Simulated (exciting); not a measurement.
Consider CsBr, space group Pm-3m.

```xyz
2
Lattice="4.2860 0.0000 0.0000 0.0000 4.2860 0.0000 0.0000 0.0000 4.2860" Properties=species:S:1:pos:R:3 pbc="T T T"
Cs    0.0000    0.0000    0.0000
Br    2.1430    2.1430    2.1430
```

Absorber: atom 2, with 8 Cs at 3.71 Å (cubic, site symmetry m-3m). Method: exciting, all-electron LAPW+lo, PBE, exchange and screened direct term (singlet BSE), 4×4×4 shifted k points, 40 conduction bands, |G+q| up to 3 bohr⁻¹, full RPA screening with nempty = 67, Lorentzian half width 1.26 eV.

The database entry behind the starting cell differs from later determinations by our own check (0.1 to 0.3 % short, probably kX units), so it need not match the best structure at ambient conditions.

**Question.** Predict the Br K near-edge structure at this level.

Bound core exciton? Undecided on this mesh: the first bright state (over 5 % of the brightest) lies at -0.20 eV from the Kohn–Sham onset and at -0.68 eV from the lowest bare transition of its own mesh; weaker or dark states reach down to -1.05 eV. Maxima (height): 0.8 eV (1.00), 6.4 eV (0.46) and 15.1 eV (0.54).

Energy from the Kohn–Sham onset, core level to the lowest empty state found on the meshes used; Im ε in relative units:

```tsv
E (eV)	Im ε
-9.5	0.03
-9.0	0.03
-8.5	0.03
-8.0	0.03
-7.5	0.04
-7.0	0.04
-6.5	0.05
-6.0	0.05
-5.5	0.06
-5.0	0.07
-4.5	0.08
-4.0	0.10
-3.5	0.12
-3.0	0.15
-2.5	0.19
-2.0	0.24
-1.5	0.33
-1.0	0.47
-0.5	0.66
0.0	0.86
0.5	0.98
1.0	1.00
1.5	0.96
2.0	0.87
2.5	0.75
3.0	0.63
3.5	0.54
4.0	0.46
4.5	0.42
5.0	0.41
5.5	0.42
6.0	0.45
6.5	0.46
7.0	0.44
7.5	0.42
8.0	0.40
8.5	0.38
9.0	0.36
9.5	0.33
10.0	0.31
10.5	0.30
11.0	0.31
11.5	0.35
12.0	0.40
12.5	0.44
13.0	0.46
13.5	0.49
14.0	0.52
14.5	0.54
15.0	0.54
15.5	0.54
16.0	0.52
16.5	0.50
17.0	0.46
17.5	0.42
18.0	0.39
18.5	0.37
19.0	0.35
19.5	0.34
20.0	0.31
20.5	0.29
21.0	0.26
21.5	0.24
22.0	0.22
22.5	0.21
```

A mesh of 64 points doesn't converge binding energies, and fine structure above the first lines is partly noise of the mesh. Exchange and the short-range direct term aren't converged in the kernel cutoff. The zero comes from the unshifted 3×3×3 ground-state mesh; it is exact only where the band minimum lies on that mesh. The Kohn–Sham onset, 13310 eV, is no photon energy: the scale needs a rigid shift. No quasiparticle correction widens the gap or stretches the bands. Vibrations and energy-dependent lifetimes are left out. The structure is a published determination, not relaxed.

Wall times in the study that this comes from, which may hold more runs than are used here (exciting, PBE, LAPW, CsBr, 2 atoms), all on 2 MPI ranks of Intel Xeon at 2.50GHz (Skylake/Cascade Lake), shared host:

| run | k-mesh | empty bands | runs | wall time |
| --- | --- | --- | --- | --- |
| SCF | 3×3×3 | – | 2 | 74 to 81 s each |
| core-level BSE | 4×4×4 | 40 | 1 | 1.5 h |

Each time is that of one step. Some steps read the files of earlier runs, which need not all be listed here.

[Banner, clock and machine lines of the logs are left out without a mark of their own.]

[Logs are printed without paths, hosts, clocks, repeated set-up lines and the standing remarks that a program may print on its own settings, such as how far it seeks lower states.]

[Hosts, paths, dates, database ids (printed as entryN), source tags and the programs' standing remarks are cut or masked in the printed files.]
